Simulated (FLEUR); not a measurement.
## NaFeO2: parallel and opposed starts

A self-consistent run ends on one state, which hangs on the start. Several orders of NaFeO2 are started in FLEUR and their energies compared.

Method: PBE with U = 4.5 eV on Fe d; all-electron FLAPW, Dirac cores, scalar-relativistic bands, in FLEUR MaX-R8.1.

## 1. The structure

Symmetry: R-3m, No. 166, trigonal system. Conventional cell: a = 3.018 Å, b = 3.018 Å, c = 16.011 Å, α = 90.00°, β = 90.00°, γ = 120.00°. Nearest to Na lie 6 O at 2.35 Å. Nearest to Fe lie 6 O at 2.06 Å. Nearest to O lie 3 Fe at 2.06 Å and 3 Na at 2.35 Å. Farther neighbours and most contacts between anions are not listed.

The cell comes from a database of computed structures and need not be the stable phase.

## 2. Order 1, typed as ferro +

The parallel start is the test of whether parallel moments hold. A Hubbard U acts on the open shell, since semilocal functionals spread its electrons too much.

inpgen writes inp.xml from crystal.txt; cutoffs, mixing, functional, smearing and local orbitals are then set in the file. The k list default-1 (kpts.xml, not shown) is a Γ-centred 10×10×10 mesh; where the ranks do not divide the number of points, some are split in two of half the weight.

The input, inp.xml:

```
<?xml version="1.0" encoding="UTF-8" standalone="no"?>
<fleurInput fleurInputVersion="0.39">
   <comment>
      NaFeO2
   </comment>
   <calculationSetup>
      <cutoffs Kmax="4.38" Gmax="13.1" GmaxXC="13.1" numbands="0"/>
      <scfLoop itmax="120" minDistance="0.0001" maxIterBroyd="15" imix="Anderson" alpha="0.05" precondParam="0.0" spinf="2.0" sdNocoIR="T"/>
      <coreElectrons ctail="T" frcor="F" kcrel="0" coretail_lmax="0"/>
      <xcFunctional name="pbe" relativisticCorrections="F"/>
      <magnetism jspins="2"/>
      <soc l_soc="F" theta="0.0" phi="0.0" spav="F"/>
      <expertModes spex="0" secvar="F"/>
      <geometryOptimization l_f="F" forcealpha="1.0" forcemix="BFGS" epsdisp="0.00001" epsforce="0.00001"/>
      <ldaU l_linMix="F" mixParam="0.05" spinf="1.0"/>
   </calculationSetup>
   <cell>
      <bzIntegration valenceElectrons="37.0" mode="hist" fermiSmearingEnergy="0.00183747">
         <kPointListSelection listName="default-1"/>
         <xi:include xmlns:xi="http://www.w3.org/2001/XInclude" href="kpts.xml"> </xi:include>
      </bzIntegration>
      <xi:include xmlns:xi="http://www.w3.org/2001/XInclude" href="sym.xml"> </xi:include>
      <bulkLattice scale="1.0">
         <bravaisMatrix>
            <row-1>    2.8516023809385609     1.6463734022510983    10.0855717271345586</row-1>
            <row-2>   -2.8516023809385609     1.6463734022510983    10.0855717271345586</row-2>
            <row-3>    0.0000000000000000    -3.2927468045021966    10.0855717271345586</row-3>
         </bravaisMatrix>
      </bulkLattice>
   </cell>
   <atomSpecies>
      <species name="Sodium (Na)" element="Na" atomicNumber="11">
         <mtSphere radius="2.8" gridPoints="925" logIncrement="0.012"/>
         <atomicCutoffs lmax="10" lnonsphr="8"/>
         <electronConfig flipSpins="F">
            <coreConfig>(1s1/2)</coreConfig>
            <valenceConfig>(2s1/2) (2p1/2) (2p3/2) (3s1/2)</valenceConfig>
            <stateOccupation state="(3s1/2)" spinUp="0.500000" spinDown="0.500000"/>
         </electronConfig>
         <energyParameters s="3" p="3" d="3" f="4"/>
         <lo type="SCLO" l="0" n="2" eDeriv="0"/>
         <lo type="SCLO" l="1" n="2" eDeriv="0"/>
      </species>
      <species name="Iron (Fe) 4.000" element="Fe" atomicNumber="26">
         <mtSphere radius="2.42" gridPoints="801" logIncrement="0.015"/>
         <atomicCutoffs lmax="10" lnonsphr="8"/>
         <electronConfig flipSpins="F">
            <coreConfig>(1s1/2) (2s1/2) (2p1/2) (2p3/2)</coreConfig>
            <valenceConfig>(3s1/2) (3p1/2) (3p3/2) (4s1/2) (3d3/2) (3d5/2)</valenceConfig>
            <stateOccupation state="(3d3/2)" spinUp="2.0" spinDown="0.4"/>
            <stateOccupation state="(3d5/2)" spinUp="3.0" spinDown="0.6"/>
         </electronConfig>
         <energyParameters s="4" p="4" d="3" f="4"/>
         <ldaU l="2" U="4.5" J="0.0" l_amf="F"/>
         <lo type="SCLO" l="0" n="3" eDeriv="0"/>
         <lo type="SCLO" l="1" n="3" eDeriv="0"/>
      </species>
      <species name="Oxygen (O)" element="O" atomicNumber="8">
         <mtSphere radius="1.37" gridPoints="453" logIncrement="0.023"/>
         <atomicCutoffs lmax="6" lnonsphr="4"/>
         <electronConfig flipSpins="F">
            <coreConfig>(1s1/2)</coreConfig>
            <valenceConfig>(2s1/2) (2p1/2) (2p3/2)</valenceConfig>
            <stateOccupation state="(2p1/2)" spinUp="0.666667" spinDown="0.666667"/>
            <stateOccupation state="(2p3/2)" spinUp="1.333333" spinDown="1.333333"/>
         </electronConfig>
         <energyParameters s="2" p="2" d="3" f="4"/>
      </species>
   </atomSpecies>
   <atomGroups>
      <atomGroup species="Sodium (Na)">
         <relPos label="                   1">.0000000000 .0000000000 .0000000000</relPos>
         <force calculate="T" relaxXYZ="TTT"/>
      </atomGroup>
      <atomGroup species="Iron (Fe) 4.000">
         <relPos label="                   2">1.000/2.000 1.000/2.000 1.000/2.000</relPos>
         <force calculate="T" relaxXYZ="TTT"/>
      </atomGroup>
      <atomGroup species="Oxygen (O)">
         <relPos label="                   3">-.2348611600 -.2348611600 -.2348611600</relPos>
         <relPos label="                   4">.2348611600 .2348611600 .2348611600</relPos>
         <force calculate="T" relaxXYZ="TTT"/>
      </atomGroup>
   </atomGroups>
   <output dos="F" band="F" slice="F">
      <bandDOS minEnergy="-.5*Htr" maxEnergy="0.5*Htr" sigma="0.015" storeEVData="T"/>
      <plotting iplot="0" polar="F">
         <plot TwoD="T" vec1="  1.0  0.0  0.0" vec2="  0.0  1.0  0.0" vec3="  0.0  0.0  1.0" zero="  0.0  0.0  0.0" file="plot"/>
      </plotting>
      <moessbauerParams electricFieldGradient="F" isomerShift="F" coreHyperfine="F" valenceHyperfine="F"/>
   </output>
</fleurInput>
```

The input, crystal.txt:

```
NaFeO2
&input film=F cartesian=F /
1.50900299457  0.87122328512  5.33705471700
-1.50900299457  0.87122328512  5.33705471700
0.00000000000  -1.74244657024  5.33705471700
1.8897261246
1.0 1.0 1.0

4
11 0.00000000000  0.00000000000  0.00000000000
26 0.50000000000  0.50000000000  0.50000000000 : 4.000
8 0.76513884000  0.76513884000  0.76513884000
8 0.23486116000  0.23486116000  0.23486116000

&kpt div1=10 div2=10 div3=10 gamma=T /
```

Launch:

```
$ OMP_NUM_THREADS=1 inpgen -f crystal.txt > inpgen.log  # inp.xml is then edited as shown
$ OMP_NUM_THREADS=1 mpirun -n 4 fleur_MPI > fleur.log
```

The program printed:

```text
Welcome to FLEUR        (www.flapw.de)
      MaX-Release 8.1          (www.max-centre.eu)

 ========== k-point set info ==========
 Selected k-point list: default-1
 k-point list type: mesh
 10 x 10 x 10
 Number of k points: 116

 ------------Calculation Setup---------------------------
 Number of MPI-tasks      :            4
 Number of PE/node        :            4
 Number of OMP-threads    :            1
 k-points in parallel     :            4
 pe's per k-point         :            1
 No of k-point loops      :           29
 Eigenvalue solver        :       lapack
 Number of basis functions:          436
 Approximate size of matrices (H+S) per k-point:         0.003 GB
 --------------------------------------------------------
 no density matrix found ... skipping LDA+U
 Reset of history
 Iteration:     1   Distance:      29.75409631 me/bohr^3
 Iteration:     2   Distance:      25.74443872 me/bohr^3
 Iteration:     3   Distance:      21.54358092 me/bohr^3
 Iteration:     4   Distance:      12.20004692 me/bohr^3
 Iteration:     5   Distance:      12.40590760 me/bohr^3
 Iteration:     6   Distance:       3.61011565 me/bohr^3
 Iteration:     7   Distance:       2.78834081 me/bohr^3
 Iteration:     8   Distance:       2.54595522 me/bohr^3
 Iteration:     9   Distance:       0.97086347 me/bohr^3
 Iteration:    10   Distance:       0.62253659 me/bohr^3
 Iteration:    11   Distance:       0.10039676 me/bohr^3
 Iteration:    12   Distance:       0.09800531 me/bohr^3
 Iteration:    13   Distance:       0.02587282 me/bohr^3
 Iteration:    14   Distance:       0.02053780 me/bohr^3
 Iteration:    15   Distance:       0.00653677 me/bohr^3
 Iteration:    16   Distance:       0.00227073 me/bohr^3
 Iteration:    17   Distance:       0.00217008 me/bohr^3
 Iteration:    18   Distance:       0.00132484 me/bohr^3
 Iteration:    19   Distance:       0.00093495 me/bohr^3
 Iteration:    20   Distance:       0.00016712 me/bohr^3
 Iteration:    21   Distance:       0.00009139 me/bohr^3

 ********************************************************************
 Run finished successfully
 Stop message:
   all done
 ********************************************************************

--- out.xml (last complete iteration) ---
<iteration numberForCurrentRun="   21" overallNumber="   21">
         [... left out ...]
         <bandgap value="1.6746071045" units="eV"/>
         <sumValenceSingleParticleEnergies value="-17.7251460219" units="Htr"/>
         <FermiEnergy value="0.3810235741" units="Htr"/>
         <valenceDensity>
            <mtCharges spin="1">
               <mtCharge atomType="1" total="4.4388161" s="1.1044419" p="3.1496290" d="0.1122436" f="0.0459742"/>
               <mtCharge atomType="2" total="9.5580951" s="1.2030998" p="3.2681126" d="4.9998573" f="0.0610865"/>
               <mtCharge atomType="3" total="2.3266745" s="0.6885331" p="1.6354916" d="0.0022973" f="0.0002925"/>
            </mtCharges>
            <mtCharges spin="2">
               <mtCharge atomType="1" total="4.3984156" s="1.0940400" p="3.1368883" d="0.1044599" f="0.0405308"/>
               <mtCharge atomType="2" total="5.2923524" s="1.1763218" p="3.2465428" d="0.7898296" f="0.0572430"/>
               <mtCharge atomType="3" total="2.0597021" s="0.6719780" p="1.3864238" d="0.0011991" f="0.0000783"/>
            </mtCharges>
            <spinDependentCharge spin="1" total="21.0000000" interstitial="2.3497397" mtSpheres="18.6502603"/>
            <spinDependentCharge spin="2" total="16.0000000" interstitial="2.1898277" mtSpheres="13.8101723"/>
            <totalCharge value="37.0000000000"/>
         </valenceDensity>
         [... left out ...]
         <allElectronCharges>
            <spinDependentCharge spin="1" total="29.0000000" interstitial="2.3497411" mtSpheres="26.6502589"/>
            <spinDependentCharge spin="2" total="24.0000000" interstitial="2.1898290" mtSpheres="21.8101710"/>
            <totalCharge value="52.9999999983"/>
         </allElectronCharges>
         <magneticMomentsInMTSpheres units="muBohr">
            <globalMagMoment atomType="1" vec="0.00000   0.00000   0.04040"/>
            <localMagMoment atomType="1" vec="0.00000   0.00000   0.04040"/>
            <globalMagMoment atomType="2" vec="0.00000   0.00000   4.26574"/>
            <localMagMoment atomType="2" vec="0.00000   0.00000   4.26574"/>
            <globalMagMoment atomType="3" vec="0.00000   0.00000   0.26697"/>
            <localMagMoment atomType="3" vec="0.00000   0.00000   0.26697"/>
         </magneticMomentsInMTSpheres>
         <moessbauerParams unitsHFF="kG" unitsIS="e/bohr^3" unitsEFG="Htr/bohr^2">
         </moessbauerParams>
         <totalEnergy value="    -1585.7307030207" units="Htr">
            <sumOfEigenvalues value="     -887.7982064666">
               <coreElectrons value="-870.0730604447"/>
               <valenceElectrons value="-17.7251460219"/>
            </sumOfEigenvalues>
            <densityCoulombPotentialIntegral value="-2377.2019027070"/>
            <densityEffectivePotentialIntegral value="-2490.4686566686"/>
            <chargeDenXCDenIntegral value="-87.5106486315"/>
            <FockExchangeEnergyValence value="0.0000000000"/>
            <FockExchangeEnergyCore value="0.0000000000"/>
            <atomTypeDependentContributions atomType="1">
               <electronNucleiInteractionDifferentMTs value="195.7468500062"/>
               <MadelungTerm value="-3.0492055516"/>
            </atomTypeDependentContributions>
            <atomTypeDependentContributions atomType="2">
               <electronNucleiInteractionDifferentMTs value="1518.8837085961"/>
               <MadelungTerm value="-11.2744737600"/>
            </atomTypeDependentContributions>
            <atomTypeDependentContributions atomType="3">
               <electronNucleiInteractionDifferentMTs value="172.0606385985"/>
               <MadelungTerm value="-11.7038584811"/>
            </atomTypeDependentContributions>
            <dftUCorrection value="-0.4291817558"/>
            <tkbTimesEntropy value="0.0000000000"/>
            <freeEnergy value="-1585.7307030207"/>
            <extrapolationTo0K value="-1585.7307030207"/>
         </totalEnergy>
         <ldaUDensityMatrix>
            <densityMatrixFor spin="1" atomType="2" uIndex="1" l="2" U="4.50000000" J="0.00000000">
               (+0.99984,+0.00000) (+0.00000,+0.00000) (+0.00000,+0.00000) (+0.00000,-0.02405) (+0.00000,+0.00000)
               (+0.00000,+0.00000) (+1.01032,+0.00000) (+0.00000,+0.00000) (+0.00000,+0.00000) (+0.00000,+0.02405)
               (+0.00000,+0.00000) (+0.00000,+0.00000) (+0.97954,+0.00000) (+0.00000,+0.00000) (+0.00000,+0.00000)
               (+0.00000,+0.02405) (+0.00000,+0.00000) (+0.00000,+0.00000) (+1.01032,+0.00000) (+0.00000,+0.00000)
               (+0.00000,+0.00000) (+0.00000,-0.02405) (+0.00000,+0.00000) (+0.00000,+0.00000) (+0.99984,+0.00000)
            </densityMatrixFor>
            <densityMatrixFor spin="2" atomType="2" uIndex="1" l="2" U="4.50000000" J="0.00000000">
               (+0.15467,+0.00000) (+0.00000,+0.00000) (+0.00000,+0.00000) (+0.00000,-0.11110) (+0.00000,+0.00000)
               (+0.00000,+0.00000) (+0.20789,+0.00000) (+0.00000,+0.00000) (+0.00000,+0.00000) (+0.00000,+0.11110)
               (+0.00000,+0.00000) (+0.00000,+0.00000) (+0.06472,+0.00000) (+0.00000,+0.00000) (+0.00000,+0.00000)
               (+0.00000,+0.11110) (+0.00000,+0.00000) (+0.00000,+0.00000) (+0.20789,+0.00000) (+0.00000,+0.00000)
               (+0.00000,+0.00000) (+0.00000,-0.11110) (+0.00000,+0.00000) (+0.00000,+0.00000) (+0.15467,+0.00000)
            </densityMatrixFor>
         </ldaUDensityMatrix>
         <ldaUDensityMatrixConvergence>
            <distance spin="1" distance="0.000000"/>
            <distance spin="2" distance="0.000001"/>
         </ldaUDensityMatrixConvergence>
         <densityConvergence units="me/bohr^3">
            <chargeDensity spin="1" distance="0.0000444464"/>
            <chargeDensity spin="2" distance="0.0000518004"/>
            <overallChargeDensity distance="0.0000913896"/>
            <spinDensity distance="0.0000310719"/>
         </densityConvergence>
      </iteration>
```

Elapsed: 96 s, on 4 MPI ranks of Intel Xeon Platinum 8375C at 2.90GHz (Ice Lake), shared host; peak memory 0.37 GiB.

Spin moment in the muffin-tin sphere by atom:

```
atom  spin moment in the muffin-tin sphere (μB)
 Na1                                       0.04
 Fe2                                       4.27
  O3                                       0.27
  O4                                       0.27
```

Read from the output:

```yaml
free_energy: -43149.9306 eV
program_s_band_gap_on_this_mesh_in_a_metal_only_a_level_spacing: 1.675 eV
magnetization: 5 μB
final_state: ferromagnetic
```

After 21 cycles the largest moment stands at 4.27 μB.

(Continued in part 2 of 3.)

[Logs and program files are shortened in this print: banners, set-up blocks, solver, clock and traceback lines can be left out without a mark of their own.]

[Logs are printed without paths, hosts, clocks, repeated set-up lines and the standing remarks that a program may print on its own settings, such as how far it seeks lower states.]

[Hosts, paths, dates, database ids (printed as entryN), source tags and the programs' standing remarks are cut or masked in the printed files.]

[Where a cell is said to come from a database of computed structures, the database is the Materials Project.]
